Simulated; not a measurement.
**How CaSe absorbs and reflects light**

Aim: the dielectric function of CaSe, and the optical constants that follow from it. The cell comes from an older database entry, whose edges can differ from later determinations, mostly by under a per cent.

Program: an electronic-structure code. Level of theory: DFT, PBE, plane-wave PAW, default files, scalar-relativistic, independent-particle optical response without local fields. Results are calculated unless marked as measured.

The database entry behind the starting cell differs from later determinations by our own check (0.1 to 0.3 % short, probably kX units), so it need not match the best structure at ambient conditions.

### Step 1. The structure

Symmetry: Fm-3m, No. 225, cubic system. The conventional cell has a = 5.912 Å, b = 5.912 Å, c = 5.912 Å, α = 90.00°, β = 90.00°, γ = 90.00°. Nearest to Se lie 6 Ca at 2.96 Å. Ca has 6 Se at 2.96 Å nearest. Farther neighbours and most contacts between anions are not listed.

### Step 2. Ground state and bands

The self-consistent density comes first; it also tells whether there is a gap, which decides the occupations and the need for a Drude term.

This step: DFT, PBE, plane-wave PAW, default files, scalar-relativistic, ground state.

Contents of input.yaml:

```yaml
crystal:
  lattice:
    - [0.0, 2.956, 2.956]
    - [2.956, 0.0, 2.956]
    - [2.956, 2.956, 0.0]
  atoms:
    - { symbol: Se, position: [0.5, 0.5, 0.5] }
    - { symbol: Ca, position: [0.0, 0.0, 0.0] }
kpoints:
  mp_grid: { grid: [7, 7, 7] }
  band_path:
    path:
      - [[0.0, 0.0, 0.0], [0.5, 0.0, 0.5], [0.5, 0.25, 0.75], [0.375, 0.375, 0.75], [0.0, 0.0, 0.0], [0.5, 0.5, 0.5], [0.625, 0.25, 0.625], [0.5, 0.25, 0.75], [0.5, 0.5, 0.5], [0.375, 0.375, 0.75]]
      - [[0.625, 0.25, 0.625], [0.5, 0.0, 0.5]]
    npoints: 6
scf:
  occupations: { method: fermi_dirac, width: 0.05 }
  n_extra_bands: 6
hamiltonian:
  xc: pbe
  pseudopotentials: { kind: paw }
output:
  forces: true
  stress: true
  populations: true
  write_bands: true
  write_density: true
  write_potential: true
  elf: true
  volumetric_format: npy
```

On the command line:

```console
$ dft run input.yaml --threads 4 --pin off --max-ram 8192MiB --backend cpu --events-out ev --progress --plain --runs-dir out
```

Numbers of over 12 decimals in the logs are rounded to 6 here.

Output:

```text
scf.n_extra_bands = 6 over 13 filled bands (N_el = 26.0): the run solves 19 bands
Engine: dft, x86_64-unknown-linux-gnu
Pseudopotentials: kind: paw
Pseudopotential: Se, paw, valence charge 16, recommended cutoff 420 eV (normal), Se.paw
Pseudopotential: Ca, paw, valence charge 10, recommended cutoff 420 eV (normal), Ca.paw
Functional definition: PBE
  parameter kappa = 0.804
  parameter beta = 0.066725
  exchange = pbe_x(kappa = kappa, mu = beta*pi^2/3)
  correlation = pbe_c(beta = beta)
Crystal: 2 atoms, lattice volume = 51.659 Å³
Basis set: ecut = 420 eV, 965 PW (Γ), exchange–correlation on 60×60×60 points (8 copies of the dense FFT grid, shifted against one another)
Bands: 19, of which v1, the nominal top of the filled ones, is band 13 counted from 1 (12 counted from 0)
Symmetry: 48 space group operations
Space group: Fm-3m (ITA 225), of the structure as read, at distance tolerance 3.7e-5 Å
k-points: 20 of 343
Non-local potential: Se, projectors of the file, l = 0: 2, l = 1: 2, l = 2: 3, l = 3: 1
Non-local potential: Ca, projectors of the file, l = 0: 3, l = 1: 2, l = 2: 2
PAW form: soft (Blöchl's): semilocal exchange-correlation on the pseudo side does not see the compensation charge
PAW one-centre angular grid: Se, 590 points (default); XC on 64 Gauss nodes
PAW one-centre angular grid: Ca, 110 points (default); XC on 64 Gauss nodes
Initial density: superposition of atomic densities (neutral atoms: chi_scale 0, normalization atom), corrected by the library's trained network
Initial wavefunctions: pseudopotential atomic-orbital guess
Functional: x = pbe(κ = 0.804, μ = 0.219515), c = pbe(β = 0.066725)
SCF iter   1: F=—  HF=-7289.998498 eV  |F-HF|=—  |Δ(HF+E_count)|=         —  Δρ=5.15e-4  dr2=1.34e-4  ethr=1.77e-3  ⟨swp⟩=7.2  Hψ=2237  notcnv=0
preconditioner: auto → none  [insulator: Δε(μ)=2.081 eV  Ē_g=9.456 eV  σ=0.050 eV  W_gap=1.00  n_scr=14 (ndim 8)  ℏωp=14.6 eV  f_vac=0.000  D(μ)=0.00/eV (n_scr^D=0)  ε∞_Penn≈3.4]
SCF iter   2: F=—  HF=-7289.998496 eV  |F-HF|=—  |Δ(HF+E_count)|=   2.21e-6  Δρ=3.28e-4  dr2=1.03e-4  ethr=5.17e-7  ⟨swp⟩=2.0  Hψ=796  notcnv=0  defer=5
SCF iter   3: F=—  HF=-7289.998514 eV  |F-HF|=—  |Δ(HF+E_count)|=   1.83e-5  Δρ=2.39e-4  dr2=4.30e-5  ethr=3.96e-7  ⟨swp⟩=2.0  Hψ=614  notcnv=0  defer=6
SCF iter   4: F=—  HF=-7289.998498 eV  |F-HF|=—  |Δ(HF+E_count)|=   1.61e-5  Δρ=6.11e-5  dr2=1.86e-6  ethr=1.65e-7  ⟨swp⟩=2.3  Hψ=488  notcnv=0  defer=5
iter 5 did not close the SCF: its close was put off for the readings that it lacked (scf_convergence_deferred on its scf_iter line)
SCF iter   5: F=-7289.998498 eV  HF=-7289.998498 eV  |F-HF|=7.32e-8  |Δ(HF+E_count)|=   7.02e-7  Δρ=7.18e-6  dr2=3.36e-8  ethr=7.15e-9  ⟨swp⟩=2.3  Hψ=499  notcnv=0  defer=5
SCF iter   6: F=-7289.998498 eV  HF=-7289.998498 eV  |F-HF|=1.05e-8  |Δ(HF+E_count)|=   2.48e-8  Δρ=3.10e-6  dr2=1.02e-8  ethr=1.29e-10  ⟨swp⟩=8.0  Hψ=2414  notcnv=0
SCF 1 converged in 6 iterations: F = -7289.998498 eV  dr2 = 1.02e-8
  greatest PAW one-centre occupation: 1.000 electrons in one spin orbital (limit 2), on the Se atom at site 0 (counted from 0), in its partial waves of l = 2
NSCF: frozen V_eff on 62 k-points
SCF converged after 6 iterations
Free energy (F): -7289.998498 eV
Harris-Foulkes:  -7289.998498 eV  (|F-HF|=1.05e-8)
Internal energy: -7289.998498 eV  (E = F + TS)
E sigma→0 (E₀):  -7289.998498 eV
Fermi energy:    8.124668 eV
--- Per-component energies (eV) ---
  E_band       = -510.413816
  E_kinetic    = 398.739049
  E_local      = -3201.769869  (includes V_loc(G=0)·N_el)
  E_nonlocal   = -533.248703
  E_hartree    = 1471.014338
  E_xc         = -243.287654
  E_vxc        = -271.816287  (∫ρ·V_xc dr)
  E_paw        = -2769.010715  (= ΣΔE_a)
  E_vpaw       = 155.657267  (= ΣTr[D̂ρ^β])
  E_aug_tail   = -0.000591  (compensation charges beyond the density's cutoff)
  E_ewald      = -2412.434353
  E_smearing   = -0.000000  (= −TS)
  E_closure    = 0.000000  (closes the sum)
  Σ components = -7289.998498   (vs F -7289.998498, Δ=0.00e0)
--- Forces (eV/Å), atoms counted from 1 ---
  atom   1  Se     0.00000000    -0.00000000    -0.00000000
  atom   2  Ca    -0.00000000     0.00000000    -0.00000000
  max |Σ_I F_I| component: 1.96e-30 eV/Å
--- Stress (GPa, compression-positive) ---
        1.172437       0.000000       0.000000
       -0.000000       1.172437       0.000000
        0.000000       0.000000       1.172437
  P = ⅓ Tr σ = 1.1724 GPa (11.724 kbar)
--- Band table (eV; the first three rows and the last of 20) ---
  k-point 0: bands = [... 9 lower, -4.7070, 7.0960, 7.0960, 7.0960, 10.4518, 10.8074, 10.8074, 10.8074, ... 2 higher]
  k-point 1: bands = [... 9 lower, -4.5874, 6.1535, 6.7948, 6.7948, 10.7218, 11.0772, 11.0772, 11.6332, ... 2 higher]
  k-point 2: bands = [... 9 lower, -4.3012, 4.7802, 6.2744, 6.2744, 10.9047, 11.7224, 11.7224, 13.0986, ... 2 higher]
  k-point 19: bands = [... 9 lower, -4.0379, 4.9571, 5.0111, 5.6994, 11.0780, 11.9752, 12.5511, 12.9245, ... 2 higher]
--- Löwdin populations: 2 sites ---
  site symbol       q [e]
     0     Se     17.2942
     1     Ca      8.4294
  spilling = 0.010629 (of n_electrons = 26.000000)
```

Wall time 5 s (4 threads of AMD EPYC 9R45 (Zen 5), shared host); peak memory 0.42 GiB.

Read-outs, printed or worked out from the files:

* free energy: -7289.9985 eV
* Fermi energy: 8.125 eV
* gap by band count: 2.091 eV
* electrons: 26
* symmetry operations: 48
* pressure: 1.172 GPa
* gap on the k-mesh: 2.091 eV
* volume: 51.66 Å³
* gap on the path: 2.029 eV
* least direct gap on the path: 2.964 eV

There is a gap, 2.03 eV on the path, so no carriers' term is needed. The cell is left with a pressure of 1.2 GPa, as it stands unrelaxed at this level.

The electronic bands at the labelled points (eV, zero at the Fermi level; v1 is the highest filled band, c1 the lowest empty one):

| point | v3 | v2 | v1 | c1 | c2 | c3 | c4 |
| --- | --- | --- | --- | --- | --- | --- | --- |
| Γ | -1.03 | -1.03 | -1.03 | 2.33 | 2.68 | 2.68 | 2.68 |
| halfway | -3.14 | -1.64 | -1.64 | 1.70 | 3.46 | 3.61 | 4.30 |
| X | -3.55 | -1.96 | -1.96 | 1.00 | 4.02 | 4.04 | 5.00 |
| halfway | -3.42 | -2.38 | -2.36 | 1.80 | 4.11 | 4.66 | 4.82 |
| W | -3.01 | -3.01 | -2.70 | 3.38 | 3.38 | 4.23 | 4.71 |
| halfway | -3.22 | -3.02 | -2.38 | 2.61 | 4.14 | 4.41 | 4.76 |
| K | -3.29 | -3.08 | -2.14 | 2.25 | 4.66 | 4.69 | 4.70 |
| halfway | -3.30 | -2.03 | -1.95 | 3.23 | 3.39 | 3.60 | 4.15 |
| Γ | -1.03 | -1.03 | -1.03 | 2.33 | 2.68 | 2.68 | 2.68 |
| halfway | -3.03 | -1.73 | -1.73 | 2.70 | 3.41 | 3.41 | 4.65 |
| L | -4.31 | -2.22 | -2.22 | 3.50 | 4.46 | 4.48 | 4.48 |
| halfway | -3.96 | -2.60 | -2.21 | 3.29 | 4.16 | 4.48 | 5.02 |
| U | -3.29 | -3.08 | -2.14 | 2.25 | 4.66 | 4.69 | 4.70 |
| halfway | -3.22 | -3.02 | -2.38 | 2.61 | 4.14 | 4.41 | 4.76 |
| W | -3.01 | -3.01 | -2.70 | 3.38 | 3.38 | 4.23 | 4.71 |
| halfway | -3.86 | -2.66 | -2.26 | 3.45 | 3.74 | 4.70 | 4.98 |
| L | -4.31 | -2.22 | -2.22 | 3.50 | 4.46 | 4.48 | 4.48 |
| halfway | -3.96 | -2.60 | -2.21 | 3.29 | 4.16 | 4.48 | 5.02 |
| K | -3.29 | -3.08 | -2.14 | 2.25 | 4.66 | 4.69 | 4.70 |
| jump to U | -3.29 | -3.08 | -2.14 | 2.25 | 4.66 | 4.69 | 4.70 |
| halfway | -3.48 | -2.37 | -2.02 | 1.40 | 4.26 | 4.44 | 4.93 |
| X | -3.55 | -1.96 | -1.96 | 1.00 | 4.02 | 4.04 | 5.00 |

The electronic bands as a text plot (rows in eV, shown from -4.3 to 3.2 only):

```
    3.1 |++++         +      ++++++ ++       +              +
    2.8 |++          +         +++++  ++         +
    2.5 |++            +          ++++        + +
    2.1 |  ++       +   ++                     +             +
    1.8 |    +                                                +
    1.5 |          +                                           +
    1.2 |     +++ +                                             +
    0.9 |        +
    0.6 |
    0.3 |
   -0.1 |
   -0.4 |
   -0.7 |
   -1.0 |**                       **
   -1.3 |  **                   ** ***
   -1.6 | *  *                 ***    *
   -1.9 |     *****          **        *                      ***
   -2.3 |          *   ******       **  *********   ********** *
   -2.6 |  **       ***    **  *            *    *** **    *
   -2.9 |            ***  *           *      ** *****       * *
   -3.2 |    *      ******   **                *** *         *
   -3.5 |     ******      ***                 *     *         ***
   -3.8 |                              *    **       *     **
   -4.2 |                               ****          *****
         Γ       X    W  K        Γ      L     U  W     L   K|U X
```

Electrostatic potential energy in the ac plane of the conventional cell at fractional y = 0.000, with atoms of Se and Ca within 0.2 Å of it. With pseudopotentials it is smooth inside the atoms' cores, unlike the true potential.

Values in eV, 16 rows by 16 columns, each cell a mean:
```
-53 -37  -9   5   8   0 -10  -2   0  -7  -6   7   7  -1 -24 -50
-28 -15  -1   7   9   6  -5 -10  -9  -9   2   9   8   4  -8 -24
 -2   1   6   9  10  10   6   0  -1   4   8  10  10   7   4  -1
  7   8   9  10  11  10   9   8   7   8  10  11  11  10   8   7
  6   8  10  11  10   9   7   5   4   6   8  10  11  10   9   7
 -8  -3   6  10   9   6  -1  -9 -12  -5   3   8  10   8   2  -6
 -5 -10  -3   8   8   1 -15 -37 -42 -26  -5   6   8   4  -9  -7
  2  -5  -8   6   7  -2 -28 -53 -55 -42 -12   4   7  -1  -9   0
  0  -7  -6   7   7  -1 -24 -50 -53 -37  -9   5   8   0 -10  -2
 -9  -9   2   9   8   4  -8 -24 -28 -15  -1   7   9   6  -5 -10
 -1   4   8  10  10   7   4  -1  -2   1   6   9  10  10   6   0
  7   8  10  11  11  10   8   7   7   8   9  10  11  10   9   8
  4   6   8  10  11  10   9   7   6   8  10  11  10   9   7   5
-12  -5   3   8  10   8   2  -6  -8  -3   6  10   9   6  -1  -9
-42 -26  -5   6   8   4  -9  -7  -5 -10  -3   8   8   1 -15 -37
-55 -42 -12   4   7  -1  -9   0   2  -5  -8   6   7  -2 -28 -53
```

Valence density in the ac plane of the conventional cell at fractional y = 0.000, with atoms of Se and Ca within 0.2 Å of it. It is the smooth field of the valence electrons, not physical close to the nuclei.

Ten steps, logarithmic in the rise over the least value, from '_' (0 e/Å³) to '@' (31 e/Å³), each cell a mean:
```
**++::____::==%%@@**::..__..==**
==--..____..::==++--..______::==
....________..::::....________..
________________________________
....__________________________..
--::..______..::::..______....::
##==::..__..--++++==..____..--**
@@##--..__..==****++::____::++@@
@@**::..__..==****++::____::==%%
++--..______::====--..____..::==
::....________......________..::
________________________________
______________......____________
::..______....::--::..______..::
++==..____..--**##==::..__..--++
**++::____::++@@@@##--..__..==**
```

### Step 3. Spectrum

With the density converged, the vertical transitions are summed over the zone.

This step: DFT, PBE, plane-wave PAW, default files, scalar-relativistic, independent-particle optical response without local fields.

input.yaml, the sections that differ from step 2:

```yaml
kpoints:
  mp_grid: { grid: [7, 7, 7] }
scf:
  occupations: { method: fixed }
output:
  optics:
    e_range: [0, 20]
    de: 0.05
    sigma: 0.15
    nscf_kmesh: { grid: [8, 8, 8] }
    bands: { spectra_wanted_up_to: 20 }
# crystal, hamiltonian: as in step 2
```

Output:

```text
[...]
Crystal: 2 atoms, lattice volume = 51.659 Å³
Basis set: ecut = 420 eV, 965 PW (Γ)
Bands: 17, of which v1, the nominal top of the filled ones, is band 13 counted from 1 (12 counted from 0)
Symmetry: 48 space group operations
[...]
k-points: 20 of 343
[...]
SCF iter   1: F=—  HF=-7289.998643 eV  |F-HF|=—  |Δ(HF+E_count)|=         —  Δρ=5.05e-4  dr2=1.23e-4  ethr=1.77e-3  ⟨swp⟩=4.1  Hψ=1627  notcnv=0  defer=12
[...]
SCF iter   9: F=-7289.998495 eV  HF=-7289.998495 eV  |F-HF|=2.73e-12  |Δ(HF+E_count)|=  3.64e-12  Δρ=2.87e-8  dr2=9.12e-13  ethr=1.00e-12  ⟨swp⟩=3.9  Hψ=1143  notcnv=0
SCF 1 converged in 9 iterations: F = -7289.998495 eV  dr2 = 9.12e-13
[...]
NSCF: frozen V_eff on 29 k-points
output.optics: what the bands over the 40 summed would add to eps1, eps2 and the energy-loss function is held between a lower and an upper bound (5 Lanczos steps). eps1, eps2 and their loss function (loss_summed_bands) are given on every row as the summed bands alone make them. Along an axis, on a row where the two bounds hold the loss function to about 1 % of the greater of itself and 0.5 % of |1/eps|, its cell (loss_completed) is given, with the completed eps1 and eps2 that it is formed of (a cell that is left empty reads nan in the table and null in the record). The two bounds hold it so along every axis on all 401 rows up to 20.000 eV. [rest of the remark cut]
SCF converged after 9 iterations
Free energy (F): -7289.998495 eV
[...]
Internal energy: -7289.998495 eV  (E = F + TS)
E sigma→0 (E₀):  -7289.998495 eV
Fermi energy:    7.096024 eV
[...]
--- Band table (eV; the first three rows and the last of 20) ---
  k-point 0: bands = [... 9 lower, -4.7069, 7.0960, 7.0960, 7.0960, 10.4518, 10.8074, 10.8074, 10.8074]
  k-point 1: bands = [... 9 lower, -4.5873, 6.1536, 6.7949, 6.7949, 10.7218, 11.0771, 11.0771, 11.6332]
  k-point 2: bands = [... 9 lower, -4.3012, 4.7803, 6.2744, 6.2744, 10.9047, 11.7223, 11.7223, 13.0985]
  k-point 19: bands = [... 9 lower, -4.0378, 4.9571, 5.0111, 5.6994, 11.0780, 11.9751, 12.5511, 12.9244]
```

The job ended after 2.4 s (4 threads; peak memory 0.73 GiB).

Read-outs, printed or worked out from the files:

| Property | Result |
| --- | --- |
| electronic dielectric constant ε∞, mean over x, y and z (by symmetry where fewer were run) | 6.143 |
| absorption onset, first axis (α over 10⁴ cm⁻¹, or the direct gap if that lies higher) | 2.964 eV |
| main peak of Im epsilon, first axis | 5.658 eV |
| centre of weight of the strongest loss peak in the window | 15.46 eV |
| photocurrent from vertical transitions in a film 500 nm thick on a perfect mirror (two passes), AM1.5G, no front reflection, all carriers collected | 2.063 mA/cm² |
| least direct gap on the mesh | 2.964 eV |
| bands summed | 40 |
| spectra valid up to | 27.42 eV |
| program's estimate of the k-sum error in Im epsilon | 0.13 % |
| electrons in the f-sum | 13.54 |

Table of Im ε, any direction by photon energy; read off at these points:

| photon energy (eV) | Im ε, any direction |
| --- | --- |
| 2.0 | 0 |
| 3.0 | 1.21 |
| 4.0 | 7.28 |
| 5.0 | 8.09 |
| 5.6 | 9.13 |
| 6.0 | 8.15 |
| 7.0 | 7.45 |
| 8.0 | 3.29 |
| 9.0 | 1.49 |
| 10.0 | 1.69 |
| 11.0 | 2.10 |
| 11.4 | 2.49 |
| 12.0 | 1.04 |
| 13.0 | 0.740 |
| 14.0 | 0.742 |
| 15.0 | 0.492 |
| 16.0 | 0.370 |
| 17.0 | 0.536 |
| 18.0 | 0.300 |
| 19.0 | 0.156 |
| 20.0 | 0.113 |

The Re ε, any direction by photon energy:

| photon energy (eV) | Re ε, any direction |
| --- | --- |
| 0.0 | 6.14 |
| 0.5 | 6.19 |
| 1.0 | 6.35 |
| 1.5 | 6.64 |
| 2.0 | 7.15 |
| 2.5 | 8.11 |
| 3.0 | 10.9 |
| 3.5 | 10.8 |
| 4.0 | 7.94 |
| 4.5 | 6.48 |
| 5.0 | 4.94 |
| 5.5 | 3.88 |
| 6.0 | 1.88 |
| 6.5 | 0.241 |
| 7.0 | -0.428 |
| 7.5 | -2.86 |
| 8.0 | -2.12 |
| 8.5 | -2.16 |
| 9.0 | -1.76 |
| 9.5 | -0.429 |
| 10.0 | -0.0700 |
| 10.5 | 0.0176 |
| 11.0 | -0.136 |
| 11.5 | -0.899 |
| 12.0 | -1.09 |
| 12.5 | -0.569 |
| 13.0 | -0.333 |
| 13.5 | -0.150 |
| 14.0 | -0.0713 |
| 14.5 | -0.0189 |
| 15.0 | 0.210 |
| 15.5 | 0.0939 |
| 16.0 | 0.291 |
| 16.5 | 0.425 |
| 17.0 | 0.2 |
| 17.5 | 0.321 |
| 18.0 | 0.446 |
| 18.5 | 0.477 |
| 19.0 | 0.558 |
| 19.5 | 0.656 |
| 20.0 | 0.748 |

The loss function −Im 1/ε at q → 0, any direction has structure finer than the step of the table below, so its rows give means over 1 eV, whole bins alone (the curve runs from 0 to 20 eV). Peaks (eV: height): 9.3: 0.623, 14.8: 2.09, 15.7: 2.10, 17.2: 2.16.

Loss function −Im 1/ε at q → 0, any direction against energy loss; means over each step:

energy loss (eV), loss function −Im 1/ε at q → 0, any direction and a bar:
```
        2       0.00 
        3       0.01 
        4       0.06 #
        5       0.09 ##
        6       0.11 ##
        7       0.13 ##
        8       0.19 ###
        9       0.37 ######
       10       0.56 ##########
       11       0.45 ########
       12       0.50 ########
       13       1.13 ###################
       14       1.51 ##########################
       15       1.77 ##############################
       16       1.65 ############################
       17       1.59 ###########################
       18       1.02 #################
       19       0.49 ########
```

Values under 1 per cm are given as 1. Table of absorption coefficient, any direction by photon energy:

| photon energy (eV) | absorption coefficient, any direction (1/cm) |
| --- | --- |
| 0.00 | 1 |
| 1.00 | 1 |
| 2.00 | 1 |
| 3.00 | 55638 |
| 4.00 | 4.8e5 |
| 5.00 | 7.6e5 |
| 6.00 | 1.1e6 |
| 7.00 | 1.4e6 |
| 8.00 | 1.4e6 |
| 9.00 | 1.3e6 |
| 10.00 | 9.5e5 |
| 11.00 | 1.2e6 |
| 12.00 | 1.4e6 |
| 13.00 | 1.0e6 |
| 14.00 | 9.1e5 |
| 15.00 | 6.1e5 |
| 16.00 | 4.9e5 |
| 17.00 | 7.4e5 |
| 18.00 | 3.9e5 |
| 19.00 | 2.0e5 |
| 20.00 | 1.3e5 |

The reflectivity at normal incidence, any direction by photon energy; read off at these points:

| photon energy (eV) | reflectivity at normal incidence, any direction (%) |
| --- | --- |
| 0.00 | 18.1 |
| 0.50 | 18.2 |
| 1.00 | 18.6 |
| 1.50 | 19.4 |
| 2.00 | 20.8 |
| 2.50 | 23.1 |
| 3.00 | 28.8 |
| 3.50 | 31.4 |
| 4.00 | 31.6 |
| 4.50 | 31.9 |
| 5.00 | 32.2 |
| 5.50 | 34.1 |
| 6.00 | 34.8 |
| 6.50 | 36.7 |
| 7.00 | 38.6 |
| 7.50 | 47.1 |
| 7.80 | 49.4 |
| 8.00 | 44.3 |
| 8.50 | 44.8 |
| 9.00 | 51.9 |
| 9.50 | 25.8 |
| 10.00 | 19.8 |
| 10.50 | 20.1 |
| 11.00 | 22.0 |
| 11.50 | 32.2 |
| 11.90 | 48.4 |
| 12.00 | 46.7 |
| 12.50 | 37.1 |
| 13.00 | 29.9 |
| 13.50 | 23.9 |
| 14.00 | 20.1 |
| 14.50 | 20.0 |
| 15.00 | 11.4 |
| 15.50 | 15.6 |
| 16.00 | 8.75 |
| 16.50 | 5.84 |
| 17.00 | 11.7 |
| 17.15 | 13.0 |
| 17.50 | 7.66 |
| 18.00 | 4.58 |
| 18.50 | 3.72 |
| 19.00 | 2.31 |
| 19.50 | 1.24 |
| 20.00 | 0.624 |

At chosen wavelengths:

| wavelength (nm) | n | k | R (%) | 1/α |
| --- | --- | --- | --- | --- |
| 1064 | 2.54 | 0.000 | 18.9 | over 1 mm |
| 800 | 2.58 | 0.000 | 19.5 | over 1 mm |
| 450 | 3.02 | 0.005 | 25.3 | 7.0 µm |
| 405 | 3.34 | 0.272 | 29.3 | 118 nm |
| 308 | 3.04 | 1.194 | 31.5 | 21 nm |
| 248 | 2.68 | 1.506 | 32.2 | 13 nm |
| 193 | 2.00 | 1.908 | 36.7 | 8.0 nm |

Rows near the edge hang on the gap, which this functional as a rule makes too small, and phonon-assisted absorption is left out.

A film 1 µm thick would pass 64 % of daylight and look yellow-green in transmission (x = 0.338, y = 0.375). A larger true gap would move the edge to shorter wavelengths and change the colour.

The f-sum over the summed bands holds 13.5 of the cell's 26 electrons outside the frozen cores, 20 of which lie in bands more than 12 eV below the Fermi level, whose transitions come at higher energies. Up to 20 eV the strength has a mean oscillator energy of 6.5 eV, close to the main peak.

[end of part 1 of 2]

[Logs are printed without paths, hosts, clocks, repeated set-up lines and the standing remarks that a program may print on its own settings, such as how far it seeks lower states.]

[Hosts, paths, dates, database ids (printed as entryN), source tags and the programs' standing remarks are cut or masked in the printed files.]
